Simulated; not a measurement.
# AlN (F-43m): Al_i (6-fold void), q = +2, part 2 of 2

Aim: the structure, spin and electronic states of Al_i (6-fold void) in AlN (F-43m) with charge +2. The model is a cell of 54 host atoms with 1 Al put in.

Plane-wave PAW DFT, r2SCAN and PBEsol; relaxation and single points of a defect supercell at fixed charge in a uniform background.

So far: Starting point; Relaxation, r2SCAN.

**3. Single point on the relaxed structure**

Level of this step: plane-wave PAW DFT, r2SCAN; single point of a charged defect supercell on the structure relaxed with r2SCAN; PAW set soft_1.

The relaxed structure is kept and the sampling changed to a 2×2×2 shifted mesh. This run also reports how far each state near the gap is spread, and the spin density at the nuclei.

The sampling is now a 2×2×2 shifted mesh.

File qp2_M1.point/input.yaml:

```yaml
crystal:
  checkpoint: "../qp2_M1.relax.run"
  host: checkpoint
total_charge: 2
basis:
  ecutwfc: 500
  xc_grid: 2
hamiltonian:
  xc: r2scan
  pseudopotentials: { kind: paw, paw: { folder: soft_1 } }
kpoints:
  mp_grid: { grid: [2, 2, 2], shift: [0.5, 0.5, 0.5] }
magnetization:
  spin_polarized: true
  initial_magnetization: 1
  spin_locking: { lock_magnetization: hard }
scf:
  occupations: { method: fermi_dirac, width: 0.01 }
  max_iter: 100
output:
  forces: true
  eigenvalues: true
  charged_corrections:
    epsilon: 4.64
    static_epsilon: 8.51
    defect_position: [0.875, 0.208333, 0.208333]
  eigenstates: { localisation: true }
  populations: true
  efg: {}
  band_densities: [{ bands: [v1, v1] }, { bands: [c1, c1] }]
  write_density: true
  write_potential: true
  volumetric_format: npy
checkpoint:
  read: "../qp2_M1.relax.run"
  write: "../qp2_M1.point.run"
  compress: false
  write_wavefunctions: false
  write_every: 100000
```

On the command line:

```bash
$ dft run input.yaml --threads 4 --pin off --max-ram 7536MiB --backend cpu --events-out ev --progress --plain --runs-dir out
```

Numbers of over 12 decimals in the logs are rounded to 6 here.

Output:

```text
[...]
Warning: at least one further symmetry operation maps every atom of the structure, as the run holds it, onto an atom to within 2.14e-5 (fractional), and is not used: no operation is sought that the atoms, as the run holds them, miss by more than 2.00e-5, [...]
[...]
crystal.checkpoint: the structure is that of <dir>, a `relax` run, at its step 11: its result, under r2scan at a charge of 2 e; 55 atoms read, 0 with a starting moment; crystal.structure_sha256 for this input is
[...]
Crystal: 55 atoms, lattice volume = 563.102 Å³
Basis set: ecut = 500 eV, 14331 PW (Γ), exchange–correlation on 144×144×144 points (8 copies of the dense FFT grid, shifted against one another)
Bands: 164, of which v1, the nominal top of the filled ones, is band 109 counted from 1 (108 counted from 0)
Symmetry: 1 space group operations
[...]
k-points: 4 of 8 (time reversal used)
[...]
Stability of the state it starts from, as read at its close in the collinear treatment: not read, because the mixer in use, unlike msr1, does not test its closes by its own steps (another_mixer); its run was given moments
Starting moments: Σ|m| = 1 μB on 55 of 55 sites; this step starts from the density that it was given
[...]
SCF iter  12: F=-25621.422979 eV  HF=-25621.422979 eV  |F-HF|=2.69e-10  |Δ(HF+E_count)|=   5.57e-9  Δρ=4.51e-7 (↑4.51e-7 ↓4.08e-7)  dr2=2.79e-9  dr2_τ=3.47e-11  dr2_m=1.60e-10  M=1.000 μB ∫|m|=1.081 μB  ethr=9.66e-12  ⟨swp⟩=6.0  Hψ=5162  notcnv=0
SCF 1 converged in 12 iterations: F = -25621.422979 eV  dr2 = 2.79e-9
[...]
this state was not tested for a lower state beside it, because the mixer in use, unlike msr1, does not test its closes by its own steps (another_mixer; see scf.mixing.algorithm and scf.lower_state_search)
SCF converged after 12 iterations
Magnetization: 1.0000 μB (109.0000 up, 108.0000 down)
Absolute magnetization: 1.0808 μB (∫|ρ↑−ρ↓|, with the PAW one-centre terms)
[...]
Per-site moments (μB) at R_I (Å): [(0.00318392, 0.746878), (0.020237, 0.757707), (0.0046484, 0.746333), [... 52 left out ...]
Free energy (F): -25621.422979 eV
[...]
Internal energy: -25621.422979 eV  (E = F + TS)
E sigma→0 (E₀):  -25621.422979 eV
Fermi energy:    10.950092 (↑ 11.146395, ↓ 9.017061) eV
[...]
--- Forces (eV/Å), atoms counted from 1 ---
  atom   1  Al    -0.02900718    -0.06763947    -0.06818480
  atom   2  N      0.37926310     0.03229597     0.03299133
  atom   3  Al    -0.21306720     0.43005442    -0.21139807
  [... 3 atoms left out ...]
  atom   7  Al    -0.21278740    -0.21193734     0.43174183
  [... 1 atom left out ...]
  atom   9  Al     0.24885681     0.24924587     0.25037963
  [... 28 atoms left out ...]
  atom  38  N     -0.06449503    -0.06473068    -0.06411935
  [... 1 atom left out ...]
  atom  40  N      0.03270732     0.03241123     0.37795403
  [... 3 atoms left out ...]
  atom  44  N      0.03213026     0.37870390     0.03263324
  atom  45  Al     0.43048842    -0.21158891    -0.21187662
  atom  46  N     -0.32984755    -0.00971213    -0.00931869
  [... 8 atoms left out ...]
  atom  55  Al    -0.36441864    -0.36387010    -0.36446985
  max |Σ_I F_I| component: 2.73e-2 eV/Å
--- PAW observables at the nuclei: V_zz in 10²¹ V/m², potentials from the cell's mean, atoms counted from 1 ---
  [... 2 lines on atoms farther from the defect left out ...]
  atom   2  N  V_zz =    +0.618577   η = 0.9064   by run symmetry: allowed
            electrostatic potential = -515.640140 V   contact ρ = 1411.788396 e/Å³   contact ρ_s (e/Å³): all electrons +0.557486, valence +0.558395
  atom   3  Al V_zz =    +4.404704   η = 0.9879   by run symmetry: allowed
[...]
atom   7  Al V_zz =    +4.404567   η = 0.9876   by run symmetry: allowed
[...]
atom   9  Al V_zz =    +0.366989   η = 0.0037   by run symmetry: allowed
[...]
atom  38  N  V_zz =    +0.748609   η = 0.0007   by run symmetry: allowed
[...]
atom  40  N  V_zz =    +0.618552   η = 0.9061   by run symmetry: allowed
[...]
atom  44  N  V_zz =    +0.618702   η = 0.9058   by run symmetry: allowed
[...]
atom  45  Al V_zz =    +4.404494   η = 0.9878   by run symmetry: allowed
[...]
atom  46  N  V_zz =    -0.428106   η = 0.2443   by run symmetry: allowed
[...]
atom  55  Al V_zz =    -0.699714   η = 0.0012   by run symmetry: allowed
[...]
--- Charged-cell corrections in eV (Makov–Payne, q = +2.000 e, ε = 4.640 of the electrons, 8.510 with the ions) ---
[...]
E_corr1          = +2.170906  (monopole, q²α_M/2εL)
  F Makov-Payne    = n/a  (the rows are of the electrons' constant alone; dft place-levels tells what screens the charge)
[...]
--- Band table (eV; the first three rows and the last of 8) ---
[...]
[... further k-points left out ...]
--- Löwdin populations: 55 sites ---
  site symbol       q [e]    m [muB]
     0     Al      1.8517     0.0263
     1      N      5.9767     0.0301
     2     Al      1.8735     0.0505
  [... 3 atoms left out ...]
     6     Al      1.8735     0.0506
  [... 1 atom left out ...]
     8     Al      1.8629     0.0464
  [... 28 atoms left out ...]
    37      N      5.9894     0.0101
  [... 1 atom left out ...]
    39      N      5.9767     0.0301
  [... 3 atoms left out ...]
    43      N      5.9767     0.0301
    44     Al      1.8735     0.0505
    45      N      6.0456     0.0149
  [... 8 atoms left out ...]
    54     Al      2.0646     0.1367
  spilling = 0.008687 (of n_electrons = 217.000000)
--- Band densities, each state counted as filled ---
  window                                       electrons  max residual (eV)  cut levels
  bands: [v1, v1]                    1.000000 + 1.000000             4.3e-4           1
  bands: [c1, c1]                    1.000000 + 1.000000             4.4e-4           2
```

Run time: 2.3 min. Hardware: 4 threads of Arm Neoverse V1, shared host; peak memory 2.9 GiB.

The column dr2 measures how far the density is from self-consistency, as an energy; F and HF (Harris–Foulkes) agree once it is small.

Under r2SCAN at a 2×2×2 shifted mesh the largest force component on this structure is 0.43 eV/Å, so it isn't at rest in these settings.

States next to the filling edge at the first k-point, on the run's own zero (eigenstates.tsv). The participation number counts the atoms that a state is spread over, of 55; bands count from 0.

| spin | band | energy (eV) | occupation | participation | largest share on | share |
| --- | --- | --- | --- | --- | --- | --- |
| down | 102 | 6.568 | 1.00 | 15.7 | N36 | 0.17 |
| down | 103 | 6.605 | 1.00 | 25.1 | N18 | 0.06 |
| down | 104 | 6.651 | 1.00 | 28.8 | N36 | 0.08 |
| down | 105 | 6.651 | 1.00 | 28.8 | N36 | 0.08 |
| down | 106 | 6.920 | 1.00 | 20.2 | N34 | 0.12 |
| down | 107 | 6.920 | 1.00 | 20.2 | N18 | 0.11 |
| down | 108 | 11.820 | 0.00 | 46.5 | Al55 | 0.04 |
| down | 109 | 11.820 | 0.00 | 46.5 | Al55 | 0.04 |
| down | 110 | 11.822 | 0.00 | 36.2 | Al55 | 0.07 |
| down | 111 | 12.040 | 0.00 | 49.7 | N38 | 0.04 |
| down | 112 | 12.628 | 0.00 | 44.3 | Al45 | 0.04 |
| up | 103 | 6.602 | 1.00 | 25.0 | N18 | 0.06 |
| up | 104 | 6.646 | 1.00 | 28.9 | N36 | 0.08 |
| up | 105 | 6.646 | 1.00 | 28.9 | N36 | 0.08 |
| up | 106 | 6.915 | 1.00 | 20.0 | N34 | 0.12 |
| up | 107 | 6.915 | 1.00 | 20.0 | N18 | 0.11 |
| up | 108 | 10.793 | 1.00 | 18.3 | Al55 | 0.13 |
| up | 109 | 11.740 | 0.00 | 46.7 | Al55 | 0.04 |
| up | 110 | 11.740 | 0.00 | 46.7 | Al55 | 0.04 |
| up | 111 | 11.986 | 0.00 | 47.3 | N38 | 0.05 |
| up | 112 | 12.478 | 0.00 | 48.6 | Al37 | 0.04 |
| up | 113 | 12.531 | 0.00 | 43.9 | Al41 | 0.04 |

Under r2SCAN at the first k-point of a 2×2×2 shifted mesh, the highest filled state is spin up, spread over 18 of 55 atoms, and the lowest empty one, 0.95 eV above it, is spin up, spread over 47 of 55 atoms.

Valence electrons by atom (Löwdin), nearest atoms first, with the excess over far atoms of the same element, which can also hold differences between inequivalent host sites (the log counts sites from 0):

| atom | distance from the centre (Å) | electrons | excess |
| --- | --- | --- | --- |
| Al55 | 0.86 | 2.065 | 0.198 |
| N40 | 1.81 | 5.977 | -0.058 |
| N44 | 1.81 | 5.977 | -0.058 |
| N2 | 1.81 | 5.977 | -0.058 |
| Al45 | 1.97 | 1.873 | 0.007 |
| Al3 | 1.98 | 1.873 | 0.007 |
| Al7 | 1.98 | 1.873 | 0.007 |
| N38 | 2.71 | 5.989 | -0.045 |

The atoms' spheres hold 0.17 of the 1 μB, none over 0.03 μB.

Contact couplings A = (2/3) μ0 ge μB gN μN ρs / (2S h), for each element's most abundant magnetic isotope:

| atom | isotope | distance from the centre (Å) | contact spin density (e/Å³) | A (MHz) |
| --- | --- | --- | --- | --- |
| Al55 | 27Al | 0.86 | 0.259 | 44.7 |
| N2 | 14N | 1.81 | 0.557 | 26.7 |
| N44 | 14N | 1.81 | 0.557 | 26.7 |
| N40 | 14N | 1.81 | 0.557 | 26.7 |
| Al43 | 27Al | 3.03 | 0.0790 | 13.6 |
| Al39 | 27Al | 3.03 | 0.0790 | 13.6 |
| Al1 | 27Al | 3.03 | 0.0790 | 13.6 |
| Al19 | 27Al | 3.62 | 0.0595 | 10.3 |
| Al49 | 27Al | 3.61 | 0.0595 | 10.3 |
| Al41 | 27Al | 3.61 | 0.0595 | 10.3 |

Spin density in the ac plane at fractional y = 0.208, through the centre, with atoms of Al within 0.45 Å of it.

Ten even steps from '0' (0.00 e/Å³) to '9' (0.11 e/Å³), each cell a mean:
```
00000000000000000000000000
00000000000000000000000000
00000000000000000000000000
00000000000000000000000000
00000000000000000000000000
00000000000000000000000000
00000000000000000000000000
00000000000000000000000000
00000000000000000000000000
00000000000000000000000000
00000000000000000000000000
00000000000000000000000000
00000000000000000000000000
00000000000000000000000000
00000000000000000000011100
00000000000000000000023321
10000000000000000000146653
31000000000000000000148985
41000000000000000000027997
31000000000000000000002676
21000000000000000000000133
00000000000000000000000000
00000000000000000000000000
00000000000000000000000000
```
Columns run along a (9.3 Å), rows up along c (9.3 Å). Atoms in or near the plane, at fractional coordinates: Al at (0.84, 0.17).

Electrostatic potential energy in the ac plane at fractional y = 0.208, through the centre, with atoms of Al within 0.45 Å of it. With pseudopotentials it is smooth inside the atoms' cores, unlike the true potential.

Ten even steps from '_' (-1 eV) to '@' (12 eV), each cell a mean:
```
##********########**++++**########********##########
%%%%%%##########%%%%%%%%%%%%%%##########%%%%%%%%%%%%
%%@@@@@@@@%%%%##%%%%@@@@@@@@%%%%####%%%%@@@@@@%%%%%%
%%@@@@@@@@@@%%%%##%%@@@@@@@@@@%%####%%@@@@@@@@@@%%%%
**##%%@@@@@@%%##****%%@@@@@@@@%%##**##%%@@@@@@@@%%##
--==**%%@@@@%%##==--++##@@@@@@%%**==--++%%@@@@@@##++
::..--##%%@@%%##==....++##%%@@%%**--..::**%%@@@@%%++
==::::++##%%%%##**--::==**%%%%%%##++::::++##%%%%%%##
##++++**##%%%%%%##**++++**##%%%%####**++**##%%%%%%##
%%%%%%%%%%%%%%%%%%%%%%%%%%%%%%######%%%%%%%%%%%%%%%%
%%@@@@@@@@@@%%%%%%%%@@@@@@@@%%######%%%%@@@@@@%%%%%%
%%@@@@@@@@@@%%%%##%%@@@@@@@@@@%%######%%@@@@@@%%%%##
**##@@@@@@@@%%##****##@@@@@@@@%%**++**##%%@@@@@@##**
--==##@@@@@@%%##==--++##@@@@@@%%**====++##@@@@%%##++
..__--##%%@@%%##==....++##@@@@%%##==--==**%%@@%%##++
--..::++##%%%%##**--::==**%%%%%%##**==--++##%%%%%%**
**++++**##%%%%%%##**++++##%%%%%%##**==----++##%%%%%%
%%######%%%%%%%%%%%%%%%%%%%%%%%%##**--____..==##%%%%
%%@@@@@@@@%%%%%%%%%%@@@@@@@@%%%%##++::________--##%%
%%%%@@@@@@@@%%%%##%%@@@@@@@@@@%%##**--__..##::__--##
**##%%@@@@@@%%##****%%@@@@@@@@%%##**==..__++++____++
==++**%%@@@@%%##==--++##@@@@@@%%**++==--__________--
----==**##%%%%##==....++##%%%%##**==--====::____..==
++==--++**##%%##**--..--**##%%##**++====++**++==++++
```
Columns run along a (9.3 Å; values clipped at the 3rd and 97th percentile), rows up along c (9.3 Å). Atoms in or near the plane, at fractional coordinates: Al at (0.84, 0.17).

Valence density in the ac plane at fractional y = 0.208, through the centre, with atoms of Al within 0.45 Å of it. It is the smooth field of the valence electrons, not physical close to the nuclei.

Values in e/Å³, 13 rows by 16 columns, each cell a mean:
```
0.18 0.24 0.16 0.08 0.07 0.14 0.25 0.22 0.11 0.07 0.10 0.19 0.23 0.15 0.08 0.09
0.08 0.08 0.08 0.08 0.09 0.09 0.09 0.08 0.08 0.09 0.10 0.09 0.08 0.07 0.07 0.08
0.27 0.14 0.07 0.08 0.18 0.29 0.20 0.09 0.07 0.13 0.27 0.25 0.11 0.07 0.10 0.21
0.58 0.46 0.16 0.08 0.18 0.49 0.55 0.24 0.09 0.12 0.37 0.59 0.34 0.11 0.09 0.26
0.30 0.40 0.22 0.09 0.09 0.22 0.38 0.28 0.12 0.08 0.16 0.35 0.34 0.16 0.07 0.12
0.09 0.11 0.11 0.08 0.07 0.08 0.10 0.11 0.09 0.07 0.08 0.10 0.11 0.09 0.07 0.07
0.18 0.11 0.07 0.08 0.15 0.19 0.13 0.07 0.07 0.11 0.17 0.14 0.08 0.06 0.09 0.17
0.51 0.36 0.13 0.08 0.21 0.49 0.44 0.17 0.07 0.13 0.35 0.44 0.21 0.09 0.10 0.26
0.38 0.45 0.22 0.09 0.12 0.33 0.50 0.29 0.10 0.08 0.24 0.51 0.41 0.19 0.12 0.17
0.13 0.16 0.13 0.08 0.07 0.10 0.16 0.15 0.09 0.07 0.11 0.23 0.29 0.25 0.19 0.14
0.13 0.08 0.07 0.07 0.11 0.12 0.09 0.07 0.07 0.09 0.15 0.19 0.13 0.11 0.21 0.22
0.39 0.20 0.08 0.08 0.20 0.39 0.31 0.12 0.07 0.13 0.33 0.49 0.32 0.13 0.19 0.38
0.53 0.44 0.17 0.08 0.15 0.43 0.57 0.29 0.10 0.10 0.28 0.59 0.49 0.22 0.15 0.29
```
Columns run along a (9.3 Å), rows up along c (9.3 Å). Atoms in or near the plane, at fractional coordinates: Al at (0.84, 0.17).

**4. Single point, PBEsol**

PBEsol on the same structure is run to see how far the result rests on the functional, though not on the errors that semilocal functionals share.

File qp2_M1.pbesol/input.yaml:

```yaml
crystal:
  checkpoint: "../qp2_M1.relax.run"
  host: checkpoint
total_charge: 2
basis:
  ecutwfc: 420
  xc_grid: 2
hamiltonian:
  xc: pbesol
  pseudopotentials: { kind: paw, paw: { folder: soft_1 }, xc_functional: pbe }
kpoints:
  mp_grid: { grid: [2, 2, 2], shift: [0.5, 0.5, 0.5] }
magnetization:
  spin_polarized: true
  initial_magnetization: 1
  spin_locking: { lock_magnetization: hard }
scf:
  occupations: { method: fermi_dirac, width: 0.01 }
  max_iter: 100
output:
  forces: true
  eigenvalues: true
  charged_corrections:
    epsilon: 4.64
    static_epsilon: 8.51
    defect_position: [0.875, 0.208333, 0.208333]
checkpoint:
  write: "../qp2_M1.pbesol.run"
  compress: false
  write_wavefunctions: false
  write_every: 100000
```

Output:

```text
[...]
Crystal: 55 atoms, lattice volume = 563.102 Å³
Basis set: ecut = 420 eV, 10969 PW (Γ), exchange–correlation on 128×128×128 points (8 copies of the dense FFT grid, shifted against one another)
Bands: 164, of which v1, the nominal top of the filled ones, is band 109 counted from 1 (108 counted from 0)
Symmetry: 1 space group operations
[...]
k-points: 4 of 8 (time reversal used)
[...]
Starting moments: Σ|m| = 1 μB on 55 of 55 sites
[...]
SCF iter   1: F=—  HF=-25040.489868 eV  |F-HF|=—  |Δ(HF+E_count)|=         —  Δρ=7.09e-2 (↑7.00e-2 ↓7.09e-2)  dr2=1.37e2  dr2_m=4.50e-2  M=1.000 μB ∫|m|=1.000 μB  β_m=0.30  ethr=3.10e-3  ⟨swp⟩=5.2  Hψ=5314  notcnv=0  defer=230
[...]
--- Forces (eV/Å), atoms counted from 1 ---
  atom   1  Al    -0.09823750    -0.17044730    -0.17097403
  atom   2  N      0.83528982     0.10319849     0.10380179
  atom   3  Al    -0.44714310     0.77539680    -0.44576269
  [... 3 atoms left out ...]
  atom   7  Al    -0.44694151    -0.44622230     0.77702185
  [... 1 atom left out ...]
  atom   9  Al     0.46569221     0.46636701     0.46778402
  [... 28 atoms left out ...]
  atom  38  N     -0.09191209    -0.09214328    -0.09155548
  [... 1 atom left out ...]
  atom  40  N      0.10316435     0.10284669     0.83442401
  [... 3 atoms left out ...]
  atom  44  N      0.10284328     0.83494166     0.10331103
  atom  45  Al     0.77584386    -0.44587477    -0.44620517
  atom  46  N     -0.56854260     0.05535307     0.05550285
  [... 8 atoms left out ...]
  atom  55  Al    -0.71451073    -0.71381632    -0.71418100
  max |Σ_I F_I| component: 1.14e-5 eV/Å
[...]
E_corr1          = +2.170906  (monopole, q²α_M/2εL)
[...]
--- Band table (eV; the first three rows and the last of 8) ---
[...]
[... further k-points left out ...]
[key lines of the parts left out:]
SCF converged after 11 iterations
Magnetization: 1.0000 μB (109.0000 up, 108.0000 down)
Free energy (F): -24997.825226 eV
Fermi energy:    10.582873 (↑ 10.865779, ↓ 8.812165) eV
```

Wall time 61 s (4 threads); peak memory 2.1 GiB; 3.9 min of CPU time.

Under PBEsol at a 2×2×2 shifted mesh the largest force component on this structure is 0.84 eV/Å, so it isn't at rest in these settings.

The atoms' spheres hold 0.12 of the 1 μB, none over 0.02 μB.

From the caveats of place-levels on the r2SCAN run of this state at a 2×2×2 shifted mesh, each cut to its opening words:

- charge +2 (1 μB): how wide its charge is, is not read beside other atoms or cores, and a band state would take no correction
- charge +2 (1 μB): its alignment with the host at atomic sites is doubtful: the mean over the far sites moves by -0.0744 eV from their farther parts to their nearer, more than [...]
- charge +2 (1 μB): the host's ions (past the first shell or, of a walk that freed a part, those that it held) aren't shown at rest: they stand up to 0.213 Å off their sites, 1.62 [...]
- charge +2 (1 μB): flagged: stability check not made

**5. Outcome**

* charge: +2
* total moment: 1.00 μB, locked in the input
* energy gained in the first finished relaxation of this state as set up: 14.29 eV, from the start as set up
* largest displacement from the places given at the start (r2SCAN): 0.86 Å
* neighbours of Al55 (r2SCAN): N 1.84, N 1.84, N 1.84, N 1.85, Al 2.34, Al 2.34, Al 2.34 Å
* highest filled state at the first k-point: spin up, spread over 18 of 55 atoms
* lowest empty state at the first k-point: 0.95 eV above it, spin up, spread over 47 of 55 atoms

What this shows: At charge +2 the cell relaxes by 14.29 eV from its start (a figure that depends in part on that start) in its first finished relaxation; after the last one (r2SCAN) atoms stand up to 0.86 Å from the places given at the start; at the first k-point the highest filled state is spread over 18 of 55 atoms and the lowest empty one lies 0.95 eV above it. place-levels (r2SCAN) holds charge +2 at 1 μB, and puts (+3/+2) at 3.06 eV and (+2/+1) at 3.65 eV above the valence top, with a gap of 3.92 eV. The energy fell by 14.292 eV from the randomly displaced start; against the sites as typed, Al55 ends farthest off, by 0.86 Å, once the mean shift is taken out. Al55 ends 0.86 Å from where it was put, so the defect's name tells the start alone. Under r2SCAN at a 2×2×2 shifted mesh the largest force component on this structure is 0.43 eV/Å, so it isn't at rest in these settings. Against a neutral run at the same places, place-levels reads the difference in charge as wide (2.36 Å where it is widest against the cell, wide from 1.31 Å); the carrier so read can be that of either run. Under r2SCAN the spin or a carrier reads as spread out; as far as it is, those hyperfine couplings shrink as the cell grows and aren't those of a centre alone. What this leaves open: r2SCAN makes the gap too small and tends to spread out bound carriers; force components of up to 0.43 eV/Å remain in a run at the final settings.

[Logs are printed without paths, hosts, clocks, repeated set-up lines and the standing remarks that a program may print on its own settings, such as how far it seeks lower states.]

[Hosts, paths, dates, database ids (printed as entryN), source tags and the programs' standing remarks are cut or masked in the printed files.]

[A defect's name tells the site on which it was built; relaxed atoms can leave that site.]

[For some hosts the program warned that the k-mesh of the response run may be too coarse for force constants and the static dielectric constant; such warnings are not shown here.]
